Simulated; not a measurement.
## Collinear magnetic orders of LaCoSi

Aim: find out whether LaCoSi carries moments, and which collinear order costs least.

Program: an electronic-structure code. Level of theory: PBE; plane-wave spin-polarised DFT, collinear, default PAW files, self-consistent single point. Results are calculated unless marked as measured.

In doubt: warnings of the run leave room for a lower electronic state (step 3), so energies may not be the lowest and differences between runs may mislead.

### Step 1. Starting point

The structure is tetragonal, space group P4/nmm (No. 129). The conventional cell has a = 4.061 Å, b = 4.061 Å, c = 7.304 Å, α = 90.00°, β = 90.00°, γ = 90.00°. Nearest to La lie 4 Co at 3.01 Å and 5 Si at 3.08 to 3.35 Å. Nearest to Co lie 4 Si at 2.32 Å and 4 Co at 2.87 Å and 4 La at 3.01 Å. Si has 4 Co at 2.32 Å and 5 La at 3.08 to 3.35 Å nearest. Farther neighbours are not listed.

### Step 2. Run 1 (ferro ++)

The first start has every moment pointing the same way.

File input.yaml:

```yaml
crystal:
  lattice:
    - [4.06113066, 0.0, 0.0]
    - [0.0, 4.06113066, 0.0]
    - [0.0, 0.0, 7.30427839]
  atoms:
    - { symbol: La, position: [0.0, 0.5, 0.30481981] }
    - { symbol: La, position: [0.5, 0.0, 0.69518019] }
    - { symbol: Co, position: [0.0, 0.0, 0.0], spin: 2.0 }
    - { symbol: Co, position: [0.5, 0.5, 0.0], spin: 2.0 }
    - { symbol: Si, position: [0.0, 0.5, 0.84599804] }
    - { symbol: Si, position: [0.5, 0.0, 0.15400196] }
magnetization:
  spin_polarized: true
kpoints:
  mp_grid: { grid: [10, 10, 6] }
hamiltonian:
  xc: pbe
scf:
  occupations: { method: fermi_dirac, width: 0.05 }
  lower_state_search: "off"
checkpoint:
  write: ground.run
  compress: false
  write_wavefunctions: false
  write_every: 100000
output:
  write_density: true
  write_potential: true
  elf: true
  volumetric_format: npy
```

Launch:

```bash
dft run input.yaml --threads 4 --pin off --max-ram 8192MiB --backend cpu --events-out ev --progress --plain --runs-dir out
```

Numbers of over 12 decimals in the logs are rounded to 6 here.

The program printed:

```text
Engine: dft, x86_64-unknown-linux-gnu
Pseudopotentials: kind: paw
Pseudopotential: La, paw, valence charge 11, recommended cutoff 420 eV (normal), La.paw
Pseudopotential: Co, paw, valence charge 17, recommended cutoff 420 eV (normal), Co.paw
Pseudopotential: Si, paw, valence charge 4, recommended cutoff 420 eV (normal), Si.paw
Functional definition: PBE
  parameter kappa = 0.804
  parameter beta = 0.066725
  exchange = pbe_x(kappa = kappa, mu = beta*pi^2/3)
  correlation = pbe_c(beta = beta)
Crystal: 6 atoms, lattice volume = 120.468 Å³
Basis set: ecut = 420 eV, 2377 PW (Γ)
Bands: 41, of which v1, the nominal top of the filled ones, is band 32 counted from 1 (31 counted from 0)
Symmetry: 16 space group operations
Space group: P4/nmm (ITA 129), of the structure as read, at distance tolerance 4.9e-5 Å
Magnetic group: BNS 129.411 (UNI 1071), of the structure as read, at distance tolerance 4.9e-5 Å
k-points: 84 of 600
Non-local potential: La, projectors of the file, l = 0: 3, l = 1: 2, l = 2: 2, l = 3: 3
Non-local potential: Co, projectors of the file, l = 0: 3, l = 1: 2, l = 2: 3, l = 3: 1
Non-local potential: Si, projectors of the file, l = 0: 2, l = 1: 2, l = 2: 2
PAW form: soft (Blöchl's): semilocal exchange-correlation on the pseudo side does not see the compensation charge
PAW one-centre angular grid: La, 590 points (default); XC on 64 Gauss nodes
PAW one-centre angular grid: Co, 590 points (default); XC on 64 Gauss nodes
PAW one-centre angular grid: Si, 110 points (default); XC on 64 Gauss nodes
Initial density: superposition of atomic densities (chi_scale 0.1, normalization cell, long waves kept (reshape's long-wave potential 0.10 eV rms))
Starting moments: Σ|m| = 4 μB on 2 of 6 sites
Initial wavefunctions: pseudopotential atomic-orbital guess
Functional: x = pbe(κ = 0.804, μ = 0.219515), c = pbe(β = 0.066725)
SCF iter   1: F=—  HF=-24030.274171 eV  |F-HF|=—  |Δ(HF+E_count)|=         —  Δρ=1.38e-1 (↑1.38e-1 ↓7.92e-2)  dr2=4.63e1  dr2_m=1.20e0  M=1.829 μB ∫|m|=3.358 μB  β_m=0.30  ethr=3.10e-3  ⟨swp⟩=6.9  Hψ=30709  notcnv=0
preconditioner: auto → Kerker (q_TF=auto, 2.455 Å⁻¹)  [metal: Δε(μ)=0.004 eV  Ē_g=8.103 eV  σ=0.050 eV  W_gap=0.02  n_scr=36 (ndim 8)  ℏωp=22.4 eV  f_vac=0.000  D(μ)=7.98/eV (n_scr^D=84)]
spin=Collinear: Kerker preconditioning applied to the charge; magnetization (m = ρ↑ − ρ↓) channel mixes plain (no charge-response kernel on spin).
SCF iter   2: F=—  HF=-24031.446213 eV  |F-HF|=—  |Δ(HF+E_count)|=    1.17e0  Δρ=1.82e-1 (↑4.27e-2 ↓1.82e-1)  dr2=5.48e1  dr2_m=5.78e0  M=0.814 μB ∫|m|=1.093 μB  β_m=0.30  ethr=3.10e-3  ⟨swp⟩=5.5  Hψ=21604  notcnv=0  defer=191
SCF iter   3: F=—  HF=-24028.159846 eV  |F-HF|=—  |Δ(HF+E_count)|=    3.29e0  Δρ=4.23e-2 (↑2.47e-2 ↓4.23e-2)  dr2=2.21e0  dr2_m=1.11e0  M=1.085 μB ∫|m|=1.922 μB  β_m=0.30  ethr=3.10e-3  ⟨swp⟩=4.2  Hψ=16922  notcnv=0  defer=323
SCF iter   4: F=—  HF=-24028.108061 eV  |F-HF|=—  |Δ(HF+E_count)|=   5.18e-2  Δρ=2.59e-2 (↑2.59e-2 ↓2.49e-2)  dr2=4.92e-1  dr2_m=6.74e-1  M=1.009 μB ∫|m|=1.865 μB  β_m=0.30  ethr=3.10e-3  ⟨swp⟩=4.2  Hψ=11794  notcnv=0  defer=178
SCF iter   5: F=—  HF=-24028.128653 eV  |F-HF|=—  |Δ(HF+E_count)|=   2.06e-2  Δρ=2.64e-2 (↑1.37e-2 ↓2.64e-2)  dr2=3.31e-1  dr2_m=4.31e-1  M=0.994 μB ∫|m|=1.742 μB  β_m=0.30  ethr=7.69e-4  ⟨swp⟩=4.0  Hψ=12126  notcnv=0  defer=180
SCF iter   6: F=—  HF=-24028.128024 eV  |F-HF|=—  |Δ(HF+E_count)|=   6.29e-4  Δρ=1.86e-2 (↑1.86e-2 ↓1.41e-2)  dr2=2.52e-2  dr2_m=2.93e-1  M=0.908 μB ∫|m|=1.692 μB  β_m=0.30  ethr=5.17e-4  ⟨swp⟩=3.2  Hψ=9887  notcnv=0  defer=171
SCF iter   7: F=—  HF=-24028.160342 eV  |F-HF|=—  |Δ(HF+E_count)|=   3.23e-2  Δρ=1.79e-2 (↑1.79e-2 ↓9.65e-3)  dr2=8.39e-2  dr2_m=2.07e-1  M=0.849 μB ∫|m|=1.622 μB  β_m=0.30  ethr=3.93e-5  ⟨swp⟩=3.6  Hψ=14296  notcnv=0  defer=146
Mixer restart at iter 7: flushing history
spin-set hold released at iteration 7 (site moments contracting): the magnetisation degrees of freedom join the quasi-Newton model from the next iteration; the mixer history was flushed
SCF iter   8: F=—  HF=-24028.174773 eV  |F-HF|=—  |Δ(HF+E_count)|=   1.44e-2  Δρ=1.33e-2 (↑9.11e-3 ↓1.33e-2)  dr2=1.77e-2  dr2_m=1.38e-1  M=0.844 μB ∫|m|=1.539 μB  β_m=0.58  ethr=3.93e-5  ⟨swp⟩=2.6  Hψ=10522  notcnv=0  defer=143
SCF iter   9: F=—  HF=-24028.210737 eV  |F-HF|=—  |Δ(HF+E_count)|=   3.60e-2  Δρ=1.81e-2 (↑1.81e-2 ↓2.11e-3)  dr2=4.07e-1  dr2_m=7.70e-2  M=0.740 μB ∫|m|=1.445 μB  β_m=0.33  ethr=2.77e-5  ⟨swp⟩=3.3  Hψ=14840  notcnv=0  defer=144  recentre
SCF iter  10: F=—  HF=-24028.194415 eV  |F-HF|=—  |Δ(HF+E_count)|=   1.63e-2  Δρ=9.52e-3 (↑3.65e-3 ↓9.52e-3)  dr2=3.65e-2  dr2_m=4.75e-2  M=0.791 μB ∫|m|=1.380 μB  β_m=0.64  ethr=2.77e-5  ⟨swp⟩=3.2  Hψ=15412  notcnv=0  defer=143
SCF iter  11: F=—  HF=-24028.202165 eV  |F-HF|=—  |Δ(HF+E_count)|=   7.75e-3  Δρ=7.33e-4 (↑7.33e-4 ↓2.83e-4)  dr2=6.67e-4  dr2_m=9.60e-5  M=0.709 μB ∫|m|=1.132 μB  β_m=0.82  ethr=2.77e-5  ⟨swp⟩=2.4  Hψ=12423  notcnv=0  defer=140
SCF iter  12: F=—  HF=-24028.202373 eV  |F-HF|=—  |Δ(HF+E_count)|=   2.08e-4  Δρ=6.17e-4 (↑6.17e-4 ↓3.45e-4)  dr2=9.49e-4  dr2_m=2.76e-5  M=0.709 μB ∫|m|=1.115 μB  β_m=0.82  ethr=1.04e-6  ⟨swp⟩=2.0  Hψ=11080  notcnv=0  defer=140
SCF iter  13: F=—  HF=-24028.202370 eV  |F-HF|=—  |Δ(HF+E_count)|=   2.78e-6  Δρ=1.70e-4 (↑1.70e-4 ↓1.26e-4)  dr2=1.01e-4  dr2_m=1.54e-6  M=0.710 μB ∫|m|=1.104 μB  β_m=0.73  ethr=1.04e-6  ⟨swp⟩=1.5  Hψ=7306  notcnv=0  defer=140
SCF iter  14: F=—  HF=-24028.202370 eV  |F-HF|=—  |Δ(HF+E_count)|=   1.18e-7  Δρ=2.64e-5 (↑1.72e-5 ↓2.64e-5)  dr2=3.32e-7  dr2_m=4.86e-7  M=0.712 μB ∫|m|=1.101 μB  β_m=0.86  ethr=1.57e-7  ⟨swp⟩=1.9  Hψ=8570  notcnv=0  defer=140
SCF iter  15: F=—  HF=-24028.202370 eV  |F-HF|=—  |Δ(HF+E_count)|=   1.13e-7  Δρ=1.55e-5 (↑1.00e-5 ↓1.55e-5)  dr2=8.22e-7  dr2_m=3.25e-8  M=0.712 μB ∫|m|=1.099 μB  β_m=0.93  ethr=1.56e-10  ⟨swp⟩=12.9  Hψ=34200  notcnv=0
SCF iter  16: F=—  HF=-24028.202370 eV  |F-HF|=—  |Δ(HF+E_count)|=   1.25e-7  Δρ=1.08e-5 (↑1.08e-5 ↓6.64e-6)  dr2=3.31e-7  dr2_m=7.03e-9  M=0.712 μB ∫|m|=1.099 μB  β_m=0.88  ethr=5.19e-10  ⟨swp⟩=2.0  Hψ=9048  notcnv=0
SCF iter  17: F=-24028.202370 eV  HF=-24028.202370 eV  |F-HF|=1.21e-9  |Δ(HF+E_count)|=   5.40e-9  Δρ=1.06e-6 (↑1.06e-6 ↓8.96e-7)  dr2=3.18e-9  dr2_m=2.53e-10  M=0.712 μB ∫|m|=1.098 μB  ethr=1.56e-10  ⟨swp⟩=1.5  Hψ=15384  notcnv=0
SCF 1 converged in 17 iterations: F = -24028.202370 eV  dr2 = 3.18e-9
  greatest PAW one-centre occupation: 1.000 electrons in one spin orbital (limit 2), on the Co atom at site 3 (counted from 0), in its partial waves of l = 1
SCF converged after 17 iterations
Magnetization: 0.7119 μB (32.3559 up, 31.6441 down)
Absolute magnetization: 1.0986 μB (∫|ρ↑−ρ↓|, with the PAW one-centre terms)
Spin contamination: 0.0730 ħ² per cell (⟨S²⟩ above its minimum at these occupations)
Per-site moments (μB) at R_I (Å): [(-0.022584, 1.243018), (-0.022584, 1.243018), (0.446316, 0.957545), (0.446316, 0.957545), (-0.00838333, 0.957545), (-0.00838333, 0.957545)]
Free energy (F): -24028.202370 eV
Harris-Foulkes:  -24028.202370 eV  (|F-HF|=1.21e-9)
Internal energy: -24028.179105 eV  (E = F + TS)
E sigma→0 (E₀):  -24028.190738 eV
Entropy (-TS):   -0.023264 eV (-3.877 meV/atom)
Fermi energy:    12.457942 eV
--- Per-component energies (eV) ---
  E_band       = -690.597836
  E_kinetic    = 1385.712463
  E_local      = -11322.031102  (includes V_loc(G=0)·N_el)
  E_nonlocal   = 1150.505236
  E_hartree    = 5007.151591
  E_xc         = -712.238240
  E_vxc        = -805.953946  (∫ρ·V_xc dr)
  E_paw        = -14890.278501  (= ΣΔE_a)
  E_vpaw       = -1113.141551  (= ΣTr[D̂ρ^β])
  E_aug_tail   = 0.000205  (compensation charges beyond the density's cutoff)
  E_ewald      = -4647.000756
  E_smearing   = -0.023264  (= −TS)
  E_closure    = 0.000000  (closes the sum)
  Σ components = -24028.202370   (vs F -24028.202370, Δ=0.00e0)
--- Band table (eV; the first three rows and the last of 168) ---
  k-point 0 ↑: bands = [... 28 lower, 11.4509, 11.6623, 11.7033, 12.3925, 12.6860, 12.8423, 13.6541, 14.1703, ... 5 higher]
  k-point 1 ↑: bands = [... 28 lower, 11.4732, 11.6623, 11.6902, 12.0920, 12.8787, 12.9623, 13.9600, 14.1938, ... 5 higher]
  k-point 2 ↑: bands = [... 28 lower, 11.5192, 11.6397, 11.6623, 11.7671, 13.0287, 13.2301, 14.2224, 14.2224, ... 5 higher]
  k-point 83 ↓: bands = [... 28 lower, 11.4065, 11.4065, 11.4988, 11.4988, 12.9342, 12.9342, 13.6033, 13.6033, ... 5 higher]
```

It took 16 s on 4 threads of Intel Xeon Platinum 8559C (Emerald Rapids), shared host; peak memory 0.91 GiB; 58 s of CPU time.

The column dr2 measures how far the density is from self-consistency, as an energy; F and HF (Harris–Foulkes) agree once it is small.

Site moment by atom:

```csv
atom,site moment (μB)
La1,-0.023
La2,-0.023
Co3,0.446
Co4,0.446
Si5,-0.008
Si6,-0.008
```

The run ends ferromagnetic, with moments up to 0.446 μB.

Spin density in the ac plane at fractional y = 0.000, with atoms of La and Co and Si within 0.2 Å of it.

Values in e/Å³, 24 rows by 14 columns, each cell a mean:
```
0.7 0.3 0.0 0.0 0.0 0.0 0.0 0.0 0.0 0.0 0.0 0.0 0.1 0.4
0.1 0.0 0.0 0.0 0.0 0.0 0.0 0.0 0.0 0.0 0.0 0.0 0.0 0.1
0.0 0.0 0.0 0.0 0.0 0.0 0.0 0.0 0.0 0.0 0.0 0.0 0.0 0.0
0.0 0.0 0.0 0.0 0.0 0.0 0.0 0.0 0.0 0.0 0.0 0.0 0.0 0.0
0.0 0.0 0.0 0.0 0.0 0.0 0.0 0.0 0.0 0.0 0.0 0.0 0.0 0.0
0.0 0.0 0.0 0.0 0.0 0.0 0.0 0.0 0.0 0.0 0.0 0.0 0.0 0.0
0.0 0.0 0.0 0.0 0.0 0.0 0.0 0.0 0.0 0.0 0.0 0.0 0.0 0.0
0.0 0.0 0.0 0.0 0.0 0.0 0.0 0.0 0.0 0.0 0.0 0.0 0.0 0.0
0.0 0.0 0.0 0.0 0.0 0.0 0.0 0.0 0.0 0.0 0.0 0.0 0.0 0.0
0.0 0.0 0.0 0.0 0.0 0.0 0.0 0.0 0.0 0.0 0.0 0.0 0.0 0.0
0.0 0.0 0.0 0.0 0.0 0.0 0.0 0.0 0.0 0.0 0.0 0.0 0.0 0.0
0.0 0.0 0.0 0.0 0.0 0.0 0.0 0.0 0.0 0.0 0.0 0.0 0.0 0.0
0.0 0.0 0.0 0.0 0.0 0.0 0.0 0.0 0.0 0.0 0.0 0.0 0.0 0.0
0.0 0.0 0.0 0.0 0.0 0.0 0.0 0.0 0.0 0.0 0.0 0.0 0.0 0.0
0.0 0.0 0.0 0.0 0.0 0.0 0.0 0.0 0.0 0.0 0.0 0.0 0.0 0.0
0.0 0.0 0.0 0.0 0.0 0.0 0.0 0.0 0.0 0.0 0.0 0.0 0.0 0.0
0.0 0.0 0.0 0.0 0.0 0.0 0.0 0.0 0.0 0.0 0.0 0.0 0.0 0.0
0.0 0.0 0.0 0.0 0.0 0.0 0.0 0.0 0.0 0.0 0.0 0.0 0.0 0.0
0.0 0.0 0.0 0.0 0.0 0.0 0.0 0.0 0.0 0.0 0.0 0.0 0.0 0.0
0.0 0.0 0.0 0.0 0.0 0.0 0.0 0.0 0.0 0.0 0.0 0.0 0.0 0.0
0.0 0.0 0.0 0.0 0.0 0.0 0.0 0.0 0.0 0.0 0.0 0.0 0.0 0.0
0.1 0.0 0.0 0.0 0.0 0.0 0.0 0.0 0.0 0.0 0.0 0.0 0.0 0.0
0.4 0.2 0.0 0.0 0.0 0.0 0.0 0.0 0.0 0.0 0.0 0.0 0.0 0.2
1.5 0.6 0.0 0.0 0.0 0.0 0.0 0.0 0.0 0.0 0.0 0.0 0.1 0.9
```
Columns run along a (4.1 Å), rows up along c (7.3 Å). Atoms in or near the plane, at fractional coordinates: La at (0.50, 0.70), Co at (0.00, 0.00), Si at (0.50, 0.15).

Valence density in the ac plane at fractional y = 0.000, with atoms of La and Co and Si within 0.2 Å of it. It is the smooth field of the valence electrons, not physical close to the nuclei.

Ten steps, logarithmic in the rise over the least value, from '_' (0 e/Å³) to '@' (46 e/Å³), each cell a mean:
```
%%##--..____________..::++##
++==::..______________..--++
::....__________________....
__________..........________
________..::::::::::..______
______..::--------::....____
______..::----::----::..____
______..::----::----::..____
______..::----------..______
________..::::::::::..______
__________..........________
____________________________
____________________________
____________________________
____________________________
____________________________
____________________________
__________..........________
________....____......______
______......______......____
............______..........
==--........____........::--
%%**--................::==##
@@%%==::..____..__....::**%%
```
Columns run along a (4.1 Å), rows up along c (7.3 Å). Atoms in or near the plane, at fractional coordinates: La at (0.50, 0.70), Co at (0.00, 0.00), Si at (0.50, 0.15).

ELF in the ac plane at fractional y = 0.000, with atoms of La and Co and Si within 0.2 Å of it. It is the smooth field of the valence electrons, not physical close to the nuclei.

Ten even steps from '0' (0.05) to '9' (0.97), each cell a mean:
```
97212333331148
43111111111124
11111011001111
22212355431122
33225788874123
32147854686312
11158610377411
00168710378400
00158854687400
00036888885200
10013567652000
11000112110001
11110000000111
01123333332211
00135677764210
01246788875311
12357888886421
33467777777543
34567644467654
33566434257643
11356423256521
22236522355312
86225654563237
98313555542159
```
Columns run along a (4.1 Å), rows up along c (7.3 Å). Atoms in or near the plane, at fractional coordinates: La at (0.50, 0.70), Co at (0.00, 0.00), Si at (0.50, 0.15).

### Step 3. Order 2, typed as antiferro +−

Opposed moments come next; the k mesh has the same density, so that energies compare.

input.yaml, the sections that differ from step 2:

```yaml
crystal:
  lattice:
    - [4.06113066, 0.0, 0.0]
    - [0.0, 4.06113066, 0.0]
    - [0.0, 0.0, 7.30427839]
  atoms:
    - { symbol: La, position: [0.0, 0.5, 0.30481981] }
    - { symbol: La, position: [0.5, 0.0, 0.69518019] }
    - { symbol: Co, position: [0.0, 0.0, 0.0], spin: 2.0 }
    - { symbol: Co, position: [0.5, 0.5, 0.0], spin: -2.0 }
    - { symbol: Si, position: [0.0, 0.5, 0.84599804] }
    - { symbol: Si, position: [0.5, 0.0, 0.15400196] }
# magnetization, kpoints, hamiltonian, scf, checkpoint: as in step 2
# output: removed
```

The program printed:

```text
[...]
Crystal: 6 atoms, lattice volume = 120.468 Å³
Basis set: ecut = 420 eV, 2377 PW (Γ)
Bands: 41, of which v1, the nominal top of the filled ones, is band 32 counted from 1 (31 counted from 0)
Symmetry: 8 space group operations
[...]
k-points: 84 of 600 (time reversal used)
[...]
Starting moments: Σ|m| = 4 μB on 2 of 6 sites
Starting magnetic order: antiferromagnet; an inversion exchanges its spin sublattices: spin-degenerate at every k-point
[...]
SCF iter   1: F=—  HF=-24030.604190 eV  |F-HF|=—  |Δ(HF+E_count)|=         —  Δρ=1.15e-1 (↑1.15e-1 ↓1.15e-1)  dr2=4.91e1  dr2_m=1.12e0  M=0.000 μB ∫|m|=2.956 μB  β_m=0.30  ethr=3.10e-3  ⟨swp⟩=6.8  Hψ=31523  notcnv=0
[...]
SCF iter  27: F=-24028.155391 eV  HF=-24028.155391 eV  |F-HF|=8.84e-10  |Δ(HF+E_count)|=   1.54e-9  Δρ=5.68e-7 (↑5.12e-7 ↓5.68e-7)  dr2=1.11e-9  dr2_m=2.56e-11  M=0.000 μB ∫|m|=0.000 μB  ethr=8.49e-11  ⟨swp⟩=1.1  Hψ=14355  notcnv=0
WARN: the starting moments were not kept: the SCF closed with an absolute magnetisation of 3.7e-5 μB, where they sum to 4 μB in size (2 sites). That is at most 0.1 of that sum. Measured as dr2_m measures the in/out step, that magnetisation stands 8.9e-11 eV from none, at or under the dr2_threshold of 1.0e-7 eV: it is no larger than a step whose dr2_m would equal this threshold. The system may hold no moment; this SCF [...]
The SCF converged. Along the directions that its mixing steps explored, a Ritz value of the dielectric operator 1 − χ₀K read negative at each of the last 4 readings (its real part and the size of its imaginary part sum to between -0.73 and -0.55).
SCF 1 converged in 27 iterations: F = -24028.155391 eV  dr2 = 1.11e-9
[...]
No search for a lower state was made along the close's negative reading: the deck asks for none (scf.lower_state_search: off) (following: asked_to_warn; scf.lower_state_search in the input reference).
SCF converged after 27 iterations
Magnetization: 0.0000 μB (32.0000 up, 32.0000 down)
Absolute magnetization: 0.0000 μB (∫|ρ↑−ρ↓|, with the PAW one-centre terms)
[...]
Per-site moments (μB) at R_I (Å): [(-2.387093445564714e-7, 1.243018), (-2.387093448702241e-7, 1.243018), (-1.7001905294615868e-7, 0.957545), (3.3881506037248053e-6, 0.957545), (5.386876112419906e-8, 0.957545), (5.386876122062381e-8, 0.957545)]
Free energy (F): -24028.155391 eV
[...]
Internal energy: -24028.113216 eV  (E = F + TS)
E sigma→0 (E₀):  -24028.134303 eV
Entropy (-TS):   -0.042175 eV (-7.029 meV/atom)
Fermi energy:    12.516022 eV
[...]
```

Run time: 33 s. Hardware: 4 threads; peak memory 0.89 GiB; 2 min of CPU time.

(Continued in part 2 of 2.)

[Logs and program files are shortened in this print: banners, set-up blocks, solver, clock and traceback lines can be left out without a mark of their own.]

[Logs are printed without paths, hosts, clocks, repeated set-up lines and the standing remarks that a program may print on its own settings, such as how far it seeks lower states.]

[Hosts, paths, dates, database ids (printed as entryN), source tags and the programs' standing remarks are cut or masked in the printed files.]

[Where a cell is said to come from a database of computed structures, the database is the Materials Project.]
